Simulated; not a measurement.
# Zn_Se in ZnSe (F-43m), charge −2, part 2 of 2

How does the lattice of ZnSe (F-43m) respond to Zn_Se at charge −2, and which states lie at the filling edge? The model is a cell of 54 host atoms with 1 Se taken out and 1 Zn put in.

Plane-wave PAW DFT, r2SCAN; relaxation and single points of a defect supercell at fixed charge in a uniform background.

So far: Set-up; Relaxation, r2SCAN.

## 3. Single point on the relaxed structure

Level of this step: plane-wave PAW DFT, r2SCAN; single point of a charged defect supercell on the structure relaxed with r2SCAN; PAW set soft_1.

The relaxed structure is kept and the sampling changed to a 2×2×2 shifted mesh. This run also reports how far each state near the gap is spread.

The sampling is now a 2×2×2 shifted mesh.

qm2.point/input.yaml

```yaml
crystal:
  checkpoint: "../qm2.relax.run"
  host: checkpoint
total_charge: -2
basis:
  ecutwfc: 500
  xc_grid: 2
hamiltonian:
  xc: r2scan
  pseudopotentials: { kind: paw, paw: { folder: soft_1 } }
kpoints:
  mp_grid: { grid: [2, 2, 2], shift: [0.5, 0.5, 0.5] }
scf:
  occupations: { method: fermi_dirac, width: 0.01 }
  max_iter: 80
output:
  forces: true
  eigenvalues: true
  charged_corrections:
    epsilon: 7.48
    static_epsilon: 10.54
    defect_position: [0.416667, 0.416667, 0.416667]
  eigenstates: { localisation: true }
  populations: true
  band_densities: [{ bands: [v1, v1] }, { bands: [c1, c1] }]
  write_density: true
  write_potential: true
  volumetric_format: npy
checkpoint:
  read: "../qm2.relax.run"
  write: "../qm2.point.run"
  compress: false
  write_wavefunctions: false
  write_every: 100000
```

Started as:

```console
$ dft run input.yaml --threads 5 --pin off --max-ram 37683MiB --backend cuda --events-out ev --progress --plain --runs-dir out
```

Numbers of over 12 decimals in the logs are rounded to 6 here.

The program printed:

```text
[...]
crystal.checkpoint: the structure is that of <dir>, a `relax` run, at its step 21: its result, under r2scan at a charge of -2 e; 54 atoms read, 0 with a starting moment; crystal.structure_sha256 for this input is
[...]
GPU FFT provider: cuFFT
GPU libraries: cuBLAS 13.8.2, cuFFT 12.4.0, cuSOLVER 12.3.4
Crystal: 54 atoms, lattice volume = 1227.092 Å³
Basis set: ecut = 500 eV, 30923 PW (Γ), exchange–correlation on 180×180×180 points (8 copies of the dense FFT grid, shifted against one another)
Bands: 453, of which v1, the nominal top of the filled ones, is band 377 counted from 1 (376 counted from 0)
Symmetry: 1 space group operations
[...]
k-points: 4 of 8 (time reversal used)
[...]
Stability of the state it starts from, as read at its close in the unpolarized treatment: not read negative (Ritz values of 1 − χ₀K, real part plus size of imaginary part, from 0.94 to 1.1, by its mixing steps under no symmetry)
[...]
GPU buffer pool allocated for 729000 grid points (all kernels)
[...]
SCF iter   9: F=-235575.850220 eV  HF=-235575.850220 eV  |F-HF|=1.56e-8  |Δ(HF+E_count)|=   6.24e-8  Δρ=1.58e-6  dr2=3.07e-8  dr2_τ=6.55e-10  ethr=1.33e-11  ⟨swp⟩=10.5  Hψ=16470  notcnv=0
SCF 1 converged in 9 iterations: F = -235575.850220 eV  dr2 = 3.07e-8
[...]
SCF converged after 9 iterations
Free energy (F): -235575.850220 eV
[...]
Internal energy: -235575.850220 eV  (E = F + TS)
E sigma→0 (E₀):  -235575.850220 eV
Fermi energy:    8.357491 eV
[...]
--- Forces (eV/Å), atoms counted from 1 ---
  atom   1  Zn    -0.01966702    -0.02470544    -0.01880871
  atom   2  Se     0.05309570     0.04407563     0.00746202
  [... 7 atoms left out ...]
  atom  10  Se    -0.00928467    -0.00558713    -0.00528459
  [... 1 atom left out ...]
  atom  12  Se    -0.01365616     0.04070116     0.00449380
  [... 11 atoms left out ...]
  atom  24  Se     0.05730332     0.07200990     0.07017609
  [... 2 atoms left out ...]
  atom  27  Zn     0.01658103     0.03358792     0.04168828
  atom  28  Zn    -0.06420929    -0.00795270    -0.07319878
  atom  29  Zn    -0.04156758    -0.12415368    -0.03725265
  atom  30  Se     0.07229213     0.05611090    -0.00251499
  [... 2 atoms left out ...]
  atom  33  Zn     0.00754889    -0.06663913     0.02061297
  [... 10 atoms left out ...]
  atom  44  Se    -0.03206392     0.04426261     0.02657709
  atom  45  Zn    -0.04574229    -0.09293359    -0.01759297
  [... 9 atoms left out ...]
  max |Σ_I F_I| component: 2.91e-4 eV/Å
--- Charged-cell corrections in eV (Makov–Payne, q = -2.000 e, ε = 7.480 of the electrons, 10.540 with the ions) ---
[...]
E_corr1          = +1.038710  (monopole, q²α_M/2εL)
  F Makov-Payne    = n/a  (the rows are of the electrons' constant alone; dft place-levels tells what screens the charge)
[...]
--- Band table (eV) ---
[...]
[... further k-points left out ...]
--- Löwdin populations: 54 sites ---
  site symbol       q [e]
     0     Zn     10.7172
     1     Se     17.1286
  [... 7 atoms left out ...]
     9     Se     17.1400
  [... 1 atom left out ...]
    11     Se     17.1123
  [... 11 atoms left out ...]
    23     Se     17.1297
  [... 2 atoms left out ...]
    26     Zn     11.1899
    27     Zn     11.4888
    28     Zn     11.1661
    29     Se     17.1338
  [... 2 atoms left out ...]
    32     Zn     11.1842
  [... 10 atoms left out ...]
    43     Se     17.1114
    44     Zn     11.0229
  [... 9 atoms left out ...]
  spilling = 0.007934 (of n_electrons = 754.000000)
--- Band densities, each state counted as filled ---
  window                                       electrons  max residual (eV)  cut levels
  bands: [v1, v1]                               2.000000             4.8e-9           0
  bands: [c1, c1]                               2.000000             2.5e-4           0
```

Run time: 14 s. Hardware: 1 × NVIDIA H100 80GB HBM3 with 5 threads of AMD EPYC 7R13 (Zen 3), shared host; peak memory 2.9 GiB; 53 s of CPU time.

The column dr2 measures how far the density is from self-consistency, as an energy; F and HF (Harris–Foulkes) agree once it is small.

Under r2SCAN at a 2×2×2 shifted mesh the largest force component on this structure is 0.12 eV/Å, so it isn't at rest in these settings.

States next to the filling edge at the first k-point, on the run's own zero (eigenstates.tsv). The participation number counts the atoms that a state is spread over, of 54; bands count from 0.

| spin | band | energy (eV) | occupation | participation | largest share on | share |
| --- | --- | --- | --- | --- | --- | --- |
| both | 371 | 5.646 | 2.00 | 31.0 | Se26 | 0.07 |
| both | 372 | 5.721 | 2.00 | 17.6 | Se12 | 0.18 |
| both | 373 | 5.964 | 2.00 | 36.6 | Se10 | 0.05 |
| both | 374 | 5.993 | 2.00 | 35.8 | Se12 | 0.06 |
| both | 375 | 7.364 | 2.00 | 11.3 | Zn28 | 0.18 |
| both | 376 | 8.060 | 2.00 | 8.7 | Zn28 | 0.21 |
| both | 377 | 8.660 | 0.00 | 48.9 | Zn37 | 0.04 |
| both | 378 | 9.175 | 0.00 | 18.5 | Zn28 | 0.13 |
| both | 379 | 9.267 | 0.00 | 42.4 | Zn28 | 0.06 |
| both | 380 | 9.471 | 0.00 | 23.8 | Zn29 | 0.15 |
| both | 381 | 9.549 | 0.00 | 35.9 | Zn3 | 0.06 |

Under r2SCAN at the first k-point of a 2×2×2 shifted mesh, the highest filled state is spread over 9 of 54 atoms, and the lowest empty one, 0.60 eV above it, is spread over 49 of 54 atoms.

Löwdin populations of the atoms near the centre, and their excess over far atoms of the same element, which can also hold differences between inequivalent host sites (the log counts sites from 0):

| atom | distance from the centre (Å) | electrons | excess |
| --- | --- | --- | --- |
| Zn28 | 0.37 | 11.489 | 0.769 |
| Zn29 | 2.06 | 11.166 | 0.447 |
| Zn45 | 2.32 | 11.023 | 0.303 |
| Zn33 | 2.41 | 11.184 | 0.465 |
| Zn27 | 2.43 | 11.190 | 0.470 |
| Se44 | 3.70 | 17.111 | -0.018 |
| Se24 | 3.93 | 17.130 | 0.000 |
| Se12 | 3.96 | 17.112 | -0.017 |

Smooth density of the highest filled band in the bc plane at fractional x = 0.417, through the centre, with atoms of Se and Zn within 0.45 Å of it.

Values in units of 1e-2 Å⁻³, 13 rows by 16 columns, each cell a mean:
```
0.1 0.0 0.0 0.0 0.1 0.4 0.8 0.9 0.4 0.1 0.0 0.1 0.3 0.6 0.5 0.2
0.1 0.0 0.0 0.0 0.0 0.2 0.4 0.3 0.2 0.1 0.1 0.1 0.1 0.1 0.1 0.2
0.3 0.2 0.1 0.0 0.0 0.3 0.5 0.4 0.1 0.0 0.0 0.1 0.0 0.0 0.0 0.1
0.1 0.0 0.3 0.1 0.0 0.2 0.4 0.2 0.1 0.0 0.0 0.1 0.1 0.1 0.0 0.0
0.0 0.1 0.3 0.1 0.2 0.5 0.3 0.3 0.1 0.0 0.0 0.0 0.1 0.0 0.0 0.0
0.0 0.1 0.1 0.3 0.4 0.5 0.6 0.6 0.2 0.1 0.0 0.1 0.1 0.1 0.1 0.1
0.5 0.8 0.3 1.0 2.1 1.4 0.9 2.7 1.9 0.5 0.5 0.6 0.8 0.7 0.5 1.0
1.8 0.6 1.9 1.5 5.9 7.5 3.8 6.2 7.3 3.9 0.9 2.2 0.5 2.1 1.0 1.5
0.8 0.7 1.6 0.7 4.0 9.0 6.8 3.2 6.1 7.6 2.8 0.9 1.3 0.7 0.8 0.8
0.2 0.1 0.1 0.1 0.7 3.0 4.3 1.3 1.1 3.2 2.4 0.4 0.1 0.1 0.1 0.2
0.0 0.0 0.0 0.0 0.1 0.5 0.6 0.3 0.1 0.2 0.2 0.4 0.3 0.1 0.0 0.0
0.1 0.0 0.1 0.0 0.1 0.7 0.9 0.7 0.1 0.0 0.2 0.9 0.5 0.1 0.0 0.0
0.0 0.0 0.0 0.0 0.1 0.3 0.7 0.6 0.1 0.0 0.0 0.1 0.4 0.6 0.3 0.1
```
Columns run along b (12.0 Å), rows up along c (12.0 Å). Atoms in or near the plane, at fractional coordinates: Se at (0.09, 0.08), Se at (0.07, 0.42), Se at (0.09, 0.74), Se at (0.42, 0.08), Zn at (0.44, 0.38), Zn at (0.31, 0.60), Se at (0.42, 0.74), Se at (0.76, 0.08), Se at (0.76, 0.42), Se at (0.75, 0.75).

Smooth density of the lowest empty band in the bc plane at fractional x = 0.417, through the centre, with atoms of Se and Zn within 0.45 Å of it.

Values in units of 1e-2 Å⁻³, 13 rows by 16 columns, each cell a mean:
```
0.2 0.0 0.1 0.0 0.1 0.3 0.3 0.2 0.0 0.1 0.1 0.1 0.1 0.2 0.3 0.4
0.4 0.1 0.0 0.0 0.0 0.2 0.5 0.3 0.1 0.0 0.0 0.0 0.0 0.1 0.2 0.5
0.8 0.3 0.3 0.0 0.1 0.4 0.5 0.7 0.2 0.1 0.1 0.2 0.2 0.1 0.1 0.5
0.3 0.1 1.1 0.2 0.3 0.4 0.6 0.4 0.2 0.1 0.1 0.1 0.1 0.1 0.1 0.2
0.1 0.3 0.5 0.5 1.7 1.8 0.7 0.4 0.1 0.1 0.1 0.1 0.1 0.0 0.0 0.1
0.0 0.0 0.1 0.6 2.4 3.1 2.6 0.8 0.1 0.0 0.1 0.1 0.0 0.0 0.0 0.0
0.2 0.1 0.1 0.3 1.2 3.0 3.0 1.3 0.3 0.1 0.1 0.1 0.2 0.1 0.0 0.1
0.3 0.1 0.2 0.1 0.4 0.7 1.7 1.6 0.4 0.2 0.1 0.2 0.1 0.2 0.1 0.1
0.1 0.1 0.1 0.0 0.2 0.4 1.0 2.7 1.3 0.9 0.3 0.1 0.1 0.1 0.0 0.0
0.0 0.0 0.0 0.0 0.1 0.2 0.5 1.2 1.5 1.0 0.5 0.2 0.0 0.0 0.0 0.0
0.1 0.1 0.0 0.0 0.0 0.1 0.2 0.2 0.4 0.3 0.2 0.2 0.1 0.0 0.0 0.0
0.3 0.1 0.2 0.0 0.0 0.2 0.3 0.4 0.1 0.1 0.2 0.7 0.2 0.2 0.0 0.0
0.1 0.2 0.2 0.0 0.1 0.2 0.4 0.3 0.1 0.1 0.1 0.2 0.3 0.6 0.2 0.1
```
Columns run along b (12.0 Å), rows up along c (12.0 Å). Atoms in or near the plane, at fractional coordinates: Se at (0.09, 0.08), Se at (0.07, 0.42), Se at (0.09, 0.74), Se at (0.42, 0.08), Zn at (0.44, 0.38), Zn at (0.31, 0.60), Se at (0.42, 0.74), Se at (0.76, 0.08), Se at (0.76, 0.42), Se at (0.75, 0.75).

Valence density in the bc plane at fractional x = 0.417, through the centre, with atoms of Se and Zn within 0.45 Å of it. It is the smooth field of the valence electrons, not physical close to the nuclei.

Ten steps, logarithmic in the rise over the least value, from '0' (0 e/Å³) to '9' (36 e/Å³), each cell a mean:
```
1111111001111111111011110111111111
1100000000111000000001110000000001
1100000000011000000000111000000000
1111000000011110000000122110000001
2343100000113442100000135531000001
2588521000013797310000137984100001
1379731100012598521000124885210001
1124422112211234321111111232211111
1111111113553111111011111111110111
1100000002565210000001110000000011
1100000000233210000000111000000001
2211000000011100000000112110000001
3443100000001111000000124531000001
3798310000012464100000126995210001
2588521111112598521110113786311001
1123321112211257521111111233211111
1111111012321112211111110011110111
1000000001121100000001110000000001
1100000000011000000000000000000000
1111000000011110000000111110000001
2343100000123431100000123431000001
2599521000124896210000125985200001
1379731100013698421000113797310000
1123422111111244321111111233211111
```
Columns run along b (12.0 Å), rows up along c (12.0 Å). Atoms in or near the plane, at fractional coordinates: Se at (0.09, 0.08), Se at (0.07, 0.42), Se at (0.09, 0.74), Se at (0.42, 0.08), Zn at (0.44, 0.38), Zn at (0.31, 0.60), Se at (0.42, 0.74), Se at (0.76, 0.08), Se at (0.76, 0.42), Se at (0.75, 0.75).

From the caveats of place-levels on the r2SCAN run of this state at a 2×2×2 shifted mesh, each cut to its opening words:

- charge −2: it parts from the run that its charge is read beside by 2 carriers, of which the mean alone is read, by its potential at epsilon 7.48, taken for that of held [...]
- charge −2: a band-filling correction moves a carrier to the host's band edge, which changes its energy by -0.618 eV
- charge −2: its alignment with the host at atomic sites is doubtful: the mean over the far sites moves by +0.1061 eV from their farther parts to their nearer, more than [...]
- charge −2: its sublattices stand up to 0.0121 Å off the host's, which by the two runs' forces adds about +0.01 eV to its energy against the host's, and moves the band [...]

## 4. Summary of results

- charge: −2
- total moment: none, the run has no spin polarisation
- energy gained in the first finished relaxation of this state as set up: 1.85 eV, from the randomly displaced start
- largest displacement from the ideal sites: 1.21 Å
- neighbours of Zn28: Zn 2.27, Zn 2.28, Zn 2.43, Zn 2.46, Se 3.53, Se 3.80, Se 3.80, Se 3.84 Å
- move of Zn28 off its site: 0.37 Å
- highest filled state at the first k-point: spread over 9 of 54 atoms
- lowest empty state at the first k-point: 0.60 eV above it, spread over 49 of 54 atoms

What this shows: At charge −2 the cell relaxes by 1.85 eV from its start (a figure that depends in part on that start) in its first finished relaxation; after the last one (r2SCAN) atoms stand up to 1.21 Å from the ideal sites; at the first k-point the highest filled state is spread over 9 of 54 atoms and the lowest empty one lies 0.60 eV above it. place-levels (r2SCAN) holds charge −2 at 0 μB (lowest) and 2 μB (0.38 eV over the lowest), and puts (−1/−2) at 1.91 eV (with band filling) above the valence top, with a gap of 1.86 eV. The energy fell by 1.846 eV from the randomly displaced start; against the sites as typed, Zn29 ends farthest off, by 1.21 Å, once the mean shift is taken out. Against a neutral run at the same places, place-levels reads the difference in charge as narrow (1.65 Å where it is widest against the cell, wide from 1.70 Å); the carrier so read can be that of either run. Under r2SCAN at a 2×2×2 shifted mesh, the place-levels run that reads this state adds a band-filling term of -0.62 eV, which it does where it finds carriers beyond a band edge of the host. Keep in mind: r2SCAN makes the gap too small and tends to spread out bound carriers; force components of up to 0.12 eV/Å remain in a run at the final settings.

[Logs are printed without paths, hosts, clocks, repeated set-up lines and the standing remarks that a program may print on its own settings, such as how far it seeks lower states.]

[Hosts, paths, dates, database ids (printed as entryN), source tags and the programs' standing remarks are cut or masked in the printed files.]

[A defect's name tells the site on which it was built; relaxed atoms can leave that site.]

[For some hosts the program warned that the k-mesh of the response run may be too coarse for force constants and the static dielectric constant; such warnings are not shown here.]
